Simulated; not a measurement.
# V_O (0) in a 72-atom cell of ZnO (P6_3mc), part 2 of 2

One charge state (0) of a vacancy in ZnO (P6_3mc), run in a cell of 72 host atoms with 1 O taken out.

Plane-wave PAW DFT, r2SCAN; relaxation and single points of a defect supercell.

So far: Starting point; Relaxing the atoms, r2SCAN.

**3. Levels and charges at this geometry**

Level of this step: plane-wave PAW DFT, r2SCAN; single point of a neutral defect supercell on the structure relaxed with r2SCAN; PAW set soft_1.

The relaxed structure is kept and the sampling changed to a 2×2×2 shifted mesh. This run also reports how far each state near the gap is spread.

The sampling is now a 2×2×2 shifted mesh.

Input file q0.point/input.yaml:

```yaml
crystal:
  checkpoint: "../q0.relax.run"
  host: checkpoint
basis:
  ecutwfc: 500
  xc_grid: 2
hamiltonian:
  xc: r2scan
  pseudopotentials: { kind: paw, paw: { folder: soft_1 } }
kpoints:
  mp_grid: { grid: [2, 2, 2], shift: [0.5, 0.5, 0.5] }
scf:
  occupations: { method: fermi_dirac, width: 0.01 }
  max_iter: 100
output:
  forces: true
  eigenvalues: true
  charged_corrections:
    epsilon: [5.3, 5.3, 5.34]
    static_epsilon: [10.07, 10.07, 10.93]
    defect_position: [0.555556, 0.444444, 0.439946]
  eigenstates: { localisation: true }
  populations: true
  band_densities: [{ bands: [v1, v1] }, { bands: [c1, c1] }]
  write_density: true
  write_potential: true
  volumetric_format: npy
checkpoint:
  read: "../q0.relax.run"
  write: "../q0.point.run"
  compress: false
  write_wavefunctions: false
  write_every: 100000
```

The run is started by

```
> dft run input.yaml --threads 4 --pin off --max-ram 15073MiB --backend cpu --events-out ev --progress --plain --runs-dir out
```

Numbers of over 12 decimals in the logs are rounded to 6 here.

What it wrote:

```text
[...]
crystal.checkpoint: the structure is that of <dir>, a `relax` run, at its step 6: its result, under r2scan at a charge of 0 e; 71 atoms read, 0 with a starting moment; crystal.structure_sha256 for this input is
[...]
Crystal: 71 atoms, lattice volume = 775.998 Å³
Basis set: ecut = 500 eV, 19669 PW (Γ), exchange–correlation on 144×144×150 points (8 copies of the dense FFT grid, shifted against one another)
Bands: 392, of which v1, the nominal top of the filled ones, is band 321 counted from 1 (320 counted from 0)
Symmetry: 1 space group operations
[...]
k-points: 4 of 8 (time reversal used)
[...]
SCF iter   8: F=-139645.028795 eV  HF=-139645.028795 eV  |F-HF|=2.19e-8  |Δ(HF+E_count)|=   2.56e-8  Δρ=2.15e-6  dr2=2.87e-8  dr2_τ=7.79e-10  ethr=1.56e-11  ⟨swp⟩=10.8  Hψ=10797  notcnv=0
SCF 1 converged in 8 iterations: F = -139645.028795 eV  dr2 = 2.87e-8
[...]
SCF converged after 8 iterations
Free energy (F): -139645.028795 eV
[...]
Internal energy: -139645.028795 eV  (E = F + TS)
E sigma→0 (E₀):  -139645.028795 eV
Fermi energy:    9.351382 eV
[...]
--- Forces (eV/Å), atoms counted from 1 ---
  atom   1  Zn    -0.00807127     0.00158407    -0.02374200
  atom   2  Zn     0.00908373    -0.00361171     0.00025918
  [... 25 atoms left out ...]
  atom  28  O     -0.00775985     0.00019382     0.01103019
  [... 1 atom left out ...]
  atom  30  Zn    -0.00084012    -0.04372404     0.01510038
  [... 1 atom left out ...]
  atom  32  O      0.00513431    -0.00046769    -0.02397910
  atom  33  Zn    -0.00767210     0.00505268    -0.02628567
  [... 1 atom left out ...]
  atom  35  O      0.01032272    -0.01778344     0.02180124
  [... 1 atom left out ...]
  atom  37  Zn    -0.02775910     0.01608945     0.01467029
  [... 1 atom left out ...]
  atom  39  O      0.02385414    -0.00910000    -0.03382061
  [... 19 atoms left out ...]
  atom  59  O     -0.00756740     0.01072400     0.00454236
  [... 1 atom left out ...]
  atom  61  Zn     0.04607281     0.02040002     0.01262471
  [... 1 atom left out ...]
  atom  63  O      0.00344283    -0.00456861    -0.03212614
  [... 8 atoms left out ...]
  max |Σ_I F_I| component: 3.53e-3 eV/Å
--- Band table (eV) ---
[...]
[... further k-points left out ...]
--- Löwdin populations: 71 sites ---
  site symbol       q [e]
     0     Zn     10.5032
     1     Zn     10.4997
  [... 25 atoms left out ...]
    27      O      7.3361
  [... 1 atom left out ...]
    29     Zn     10.7433
  [... 1 atom left out ...]
    31      O      7.3361
    32     Zn     10.7571
  [... 1 atom left out ...]
    34      O      7.3362
  [... 1 atom left out ...]
    36     Zn     10.7423
  [... 1 atom left out ...]
    38      O      7.3363
  [... 19 atoms left out ...]
    58      O      7.3362
  [... 1 atom left out ...]
    60     Zn     10.7433
  [... 1 atom left out ...]
    62      O      7.3361
  [... 8 atoms left out ...]
  spilling = 0.009883 (of n_electrons = 642.000000)
--- Band densities, each state counted as filled ---
  window                                       electrons  max residual (eV)  cut levels
  bands: [v1, v1]                               2.000000             1.7e-9           0
  bands: [c1, c1]                               2.000000             1.2e-4           0
```

The job ended after 2.7 min (4 threads of Arm Neoverse V2, shared host; peak memory 6.7 GiB).

The column dr2 measures how far the density is from self-consistency, as an energy; F and HF (Harris–Foulkes) agree once it is small.

Under r2SCAN at a 2×2×2 shifted mesh the largest force component on this structure is 0.05 eV/Å.

States next to the filling edge at the first k-point, on the run's own zero (eigenstates.tsv). The participation number counts the atoms that a state is spread over, of 71; bands count from 0.

| spin | band | energy (eV) | occupation | participation | largest share on | share |
| --- | --- | --- | --- | --- | --- | --- |
| both | 315 | 7.720 | 2.00 | 53.5 | O47 | 0.04 |
| both | 316 | 7.746 | 2.00 | 57.6 | O16 | 0.03 |
| both | 317 | 7.782 | 2.00 | 52.7 | O39 | 0.04 |
| both | 318 | 7.881 | 2.00 | 58.6 | O24 | 0.03 |
| both | 319 | 7.968 | 2.00 | 51.5 | Zn37 | 0.04 |
| both | 320 | 8.028 | 2.00 | 50.8 | Zn30 | 0.04 |
| both | 321 | 10.975 | 0.00 | 63.0 | Zn61 | 0.04 |
| both | 322 | 11.614 | 0.00 | 43.5 | Zn37 | 0.07 |
| both | 323 | 11.701 | 0.00 | 43.7 | Zn30 | 0.06 |
| both | 324 | 12.357 | 0.00 | 48.6 | Zn61 | 0.05 |
| both | 325 | 12.520 | 0.00 | 45.0 | Zn33 | 0.06 |

Under r2SCAN at the first k-point of a 2×2×2 shifted mesh, the highest filled state is spread over 51 of 71 atoms, and the lowest empty one, 2.95 eV above it, is spread over 63 of 71 atoms.

Valence electrons by atom (Löwdin), nearest atoms first, with the excess over far atoms of the same element, which can also hold differences between inequivalent host sites (the log counts sites from 0):

| atom | distance from the centre (Å) | electrons | excess |
| --- | --- | --- | --- |
| Zn33 | 1.58 | 10.757 | 0.258 |
| Zn37 | 1.61 | 10.742 | 0.243 |
| Zn61 | 1.61 | 10.743 | 0.244 |
| Zn30 | 1.62 | 10.743 | 0.244 |
| O35 | 3.00 | 7.336 | 0.004 |
| O59 | 3.00 | 7.336 | 0.004 |
| O39 | 3.00 | 7.336 | 0.005 |
| O28 | 3.01 | 7.336 | 0.004 |

Smooth density of the highest filled band in the ac plane at fractional y = 0.444, through the centre, with atoms of Zn and O within 0.45 Å of it.

Ten steps, logarithmic in the rise over the least value, from '0' (0.00 × 1e-2 Å⁻³) to '9' (6.30 × 1e-2 Å⁻³), each cell a mean:
```
11125776310036775200147753
10036997410137875200258874
00024543200025542100134442
00001100000001110000000000
00013442000014531000024420
12125996211026984010158962
34323895223213763233127862
35420121144420121344201211
23210000133210000233100001
00000000011112222111000000
11100000002344554431000000
12213312113456666543022121
11136776313456776543157663
10136887413456776542268774
00023334202456666542133232
00000000001344545431000000
00002332000136974310013310
01114885111114862112137862
23313673123312431233115751
24310000123211211232100000
12210000011000000011000000
00000000000000000000000000
01100000012100000012000000
12212222112102332122112221
```
Columns run along a (9.4 Å), rows up along c (10.1 Å). Atoms in or near the plane, at fractional coordinates: Zn at (0.22, 0.25), O at (0.23, 0.44), Zn at (0.23, 0.75), O at (0.23, 0.94), Zn at (0.56, 0.28), Zn at (0.56, 0.75), O at (0.56, 0.94), Zn at (0.89, 0.25), O at (0.88, 0.44), Zn at (0.89, 0.75), O at (0.89, 0.94).

Smooth density of the lowest empty band in the ac plane at fractional y = 0.444, through the centre, with atoms of Zn and O within 0.45 Å of it.

Ten steps, logarithmic in the rise over the least value, from '0' (0.04 × 1e-2 Å⁻³) to '9' (3.56 × 1e-2 Å⁻³), each cell a mean:
```
34315885133226874133137972
23316996123227985133148972
23312553133214552133214540
34332112333321002333321113
43344223433332323333442234
32233552322222542222334533
10122332211112431111223322
01112222112112332111122232
11123332100112222111123332
33333322222233333322222333
44432111234444444443221123
34421442234455555543213431
24315885134556666553127972
23316995034566666654128983
34323663134556555553215750
44442112233454545543321113
44444323333335873333332234
33343552321224862222334533
21133442212123443111223433
11123443212123332111234443
21234443211122332112234443
33344443333322222333344444
45543222344431112344432223
45430230244310110244312311
```
Columns run along a (9.4 Å), rows up along c (10.1 Å). Atoms in or near the plane, at fractional coordinates: Zn at (0.22, 0.25), O at (0.23, 0.44), Zn at (0.23, 0.75), O at (0.23, 0.94), Zn at (0.56, 0.28), Zn at (0.56, 0.75), O at (0.56, 0.94), Zn at (0.89, 0.25), O at (0.88, 0.44), Zn at (0.89, 0.75), O at (0.89, 0.94).

Electrostatic potential energy in the ac plane at fractional y = 0.444, through the centre, with atoms of Zn and O within 0.45 Å of it. With pseudopotentials it is smooth inside the atoms' cores, unlike the true potential.

Ten even steps from '_' (-52 eV) to '@' (12 eV), each cell a mean:
```
%%%%%%@@##----**@@%%%%%%@@++--==##@@%%%%@@##==--++@@
@@@@@@@@**--::++@@@@@@@@@@==::--##@@@@@@@@##--::==%%
@@@@@@@@%%**++%%@@@@@@@@@@##++**@@@@@@@@@@@@**++##@@
@@@@@@@@@@%%%%@@@@@@@@@@@@%%####@@@@@@@@@@@@%%%%%%@@
@@@@@@@@**----++%%@@@@@@%%==::::**@@@@@@@@##--::==%%
@@@@@@%%--____::##@@@@@@**..____--%%@@@@%%==____..**
@@@@@@%%==____::##@@@@@@##::__..++%%@@@@%%==..__::**
@@@@@@@@##++==**@@@@@@@@@@##++**%%@@@@@@@@%%++==**%%
@@@@@@@@@@@@@@@@@@@@@@@@@@@@@@@@@@@@@@@@@@@@@@@@@@@@
@@@@@@@@@@@@@@@@@@@@@@@@@@@@@@@@@@@@@@@@@@@@@@@@@@@@
@@%%@@@@@@@@@@@@@@@@%%%%@@@@@@@@@@%%%%%%@@@@@@@@@@@@
%%##%%@@@@%%##@@@@%%****%%@@@@@@%%##**##@@@@%%##@@@@
@@%%%%@@##==--++@@%%****%%@@@@@@%%##**##@@##==--++@@
@@@@@@@@##--::++@@@@%%%%@@@@@@@@@@%%%%%%@@**--::==@@
@@@@@@@@@@****%%@@@@@@@@@@@@%%%%@@@@@@@@@@@@****%%@@
@@@@@@@@@@%%##@@@@@@@@@@%%++--==##@@@@@@@@@@%%##%%@@
@@@@@@%%++::::++%%@@@@@@**..____==%%@@@@@@**--::--##
@@@@@@##--____::##@@@@@@**..____==%%@@@@%%==____..++
@@@@@@%%==____--##@@@@@@%%++====##@@@@@@@@++..__::**
@@@@@@@@##++++##@@@@@@@@@@@@%%@@@@@@@@@@@@%%**++**%%
@@@@@@@@@@@@@@@@@@@@@@@@@@@@@@@@@@@@@@@@@@@@@@@@@@@@
@@@@@@@@@@@@@@@@@@@@@@@@@@@@@@@@@@@@@@@@@@@@@@@@@@@@
@@@@@@@@@@@@@@@@@@@@%%@@@@@@@@@@@@@@%%%%@@@@@@@@@@@@
%%##%%@@@@%%%%@@@@%%##%%@@@@##%%@@@@####%%@@%%%%@@@@
```
Columns run along a (9.4 Å; values clipped at the 3rd and 97th percentile), rows up along c (10.1 Å). Atoms in or near the plane, at fractional coordinates: Zn at (0.22, 0.25), O at (0.23, 0.44), Zn at (0.23, 0.75), O at (0.23, 0.94), Zn at (0.56, 0.28), Zn at (0.56, 0.75), O at (0.56, 0.94), Zn at (0.89, 0.25), O at (0.88, 0.44), Zn at (0.89, 0.75), O at (0.89, 0.94).

From the caveats of place-levels on the r2SCAN run of this state at a 2×2×2 shifted mesh, each cut to its opening words:

- charge 0: its displacements don't fall off away from the defect: farther atoms stand 0.029 Å off the host's places

**4. What came out**

| Item | Value |
| --- | --- |
| charge | 0 |
| total moment | none, the run has no spin polarisation |
| energy gained in the first finished relaxation of this state as set up | 2.89 eV, from the randomly displaced start |
| largest displacement from the ideal sites | 0.34 Å |
| atoms nearest to the centre | Zn 1.58, Zn 1.61, Zn 1.61, Zn 1.62, O 3.00, O 3.00, O 3.00, O 3.01, O 3.01, O 3.01 Å |
| highest filled state at the first k-point | spread over 51 of 71 atoms |
| lowest empty state at the first k-point | 2.95 eV above it, spread over 63 of 71 atoms |

**Reading.** At charge 0 the cell relaxes by 2.89 eV from its start (a figure that depends in part on that start) in its first finished relaxation; after the last one (r2SCAN) atoms stand up to 0.34 Å from the ideal sites; at the first k-point the highest filled state is spread over 51 of 71 atoms and the lowest empty one lies 2.95 eV above it. place-levels (r2SCAN) holds charge 0 at 0 μB, and puts (+1/0) at -0.31 eV (with band filling) and (0/−1) at 1.40 eV (with band filling) above the valence top, with a gap of 1.36 eV. The energy fell by 2.889 eV from the randomly displaced start; against the sites as typed, Zn33 ends farthest off, by 0.34 Å, once the mean shift is taken out. Keep in mind: r2SCAN makes the gap too small and tends to spread out bound carriers.

[Logs are printed without paths, hosts, clocks, repeated set-up lines and the standing remarks that a program may print on its own settings, such as how far it seeks lower states.]

[Hosts, paths, dates, database ids (printed as entryN), source tags and the programs' standing remarks are cut or masked in the printed files.]

[A defect's name tells the site on which it was built; relaxed atoms can leave that site.]

[For some hosts the program warned that the k-mesh of the response run may be too coarse for force constants and the static dielectric constant; such warnings are not shown here.]
